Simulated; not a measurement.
Records of electronic-structure calculations.

### Ir (Fm-3m): coupling and resistivity against added charge

Symmetry: Fm-3m, No. 225, cubic system. The conventional cell has a = 3.871 Å, b = 3.871 Å, c = 3.871 Å, α = 90.00°, β = 90.00°, γ = 90.00°. Nearest to Ir lie 12 Ir at 2.74 Å.

- method: DFT PBE, scalar-relativistic, plane waves, PAW; PAW set soft_1
- program: unnamed code
- settings of one run: cutoff 420 eV, 12×12×12 k-mesh, Methfessel-Paxton occupations, smearing width 0.2 eV, 20×20×20 scattering mesh, 4×4×4 q-mesh, PAW set soft 1
- cost: 12 runs, 8.2 min in all on 8 threads of INTEL XEON PLATINUM 8581C at 2.10GHz (Emerald Rapids), shared host (the runs of this entry)
- notes: No spin–orbit coupling, which matters for Ir. The cell is held at the neutral lattice, and the background stands in for dopants, which would also scatter. In the run quoted no mode is imaginary at the wavevectors of the 4×4×4 mesh; wavevectors off that mesh are interpolated. Only scattering by harmonic phonons counts; impurities, grain boundaries and thermal expansion are left out.
- run: PBE, q 4×4×4, k 12×12×12, scattering 20×20×20
- coupling constant λ: 0.416
- log mean phonon energy ħω_log: 17.4 meV
- states at the Fermi level: 0.470 states/eV/spin/cell
- resistivity at 300 K: 5.23 μΩ cm
- Drude plasma energy: 10.1 eV
- resistivity times mean free path: 3.89 × 10⁻¹⁶ Ω m²
- Hall coefficient at 300 K: 4.4 × 10⁻¹¹ m³/C
- change between its two finest scattering meshes: λ 8 %, resistivity at 300 K 4 %
- time of that run: 55 s
- -0.2 electrons a cell: N(E_F), λ, ρ(300 K): 0.463 states/eV a spin, 0.470, 5.76 μΩ cm
- -0.15 electrons a cell: N(E_F), λ, ρ(300 K): 0.467 states/eV a spin, 0.457, 5.64 μΩ cm
- -0.1 electrons a cell: N(E_F), λ, ρ(300 K): 0.466 states/eV a spin, 0.442, 5.55 μΩ cm
- -0.05 electrons a cell: N(E_F), λ, ρ(300 K): 0.469 states/eV a spin, 0.432, 5.44 μΩ cm
- +0 electrons a cell: N(E_F), λ, ρ(300 K): 0.470 states/eV a spin, 0.416, 5.23 μΩ cm
- +0.05 electrons a cell: N(E_F), λ, ρ(300 K): 0.468 states/eV a spin, 0.399, 5.02 μΩ cm
- +0.1 electrons a cell: N(E_F), λ, ρ(300 K): 0.473 states/eV a spin, 0.389, 4.80 μΩ cm
- +0.15 electrons a cell: N(E_F), λ, ρ(300 K): 0.481 states/eV a spin, 0.384, 4.67 μΩ cm
- +0.2 electrons a cell: N(E_F), λ, ρ(300 K): 0.490 states/eV a spin, 0.383, 4.59 μΩ cm

Over the 9 runs that ended, ρ(300 K) of Ir (Fm-3m) spans 4.59 to 5.76 μΩ cm and λ 0.383 to 0.470; the run with 0.2 electrons added a cell on a uniform background lies farthest from the median resistivity of 5.23 (-12 %). λ does not simply follow the density of states here, so the phonons or the matrix elements over the Fermi surface change with the filling too.

[Hosts, paths, dates, database ids (printed as entryN), source tags and the programs' standing remarks are cut or masked in the printed files.]
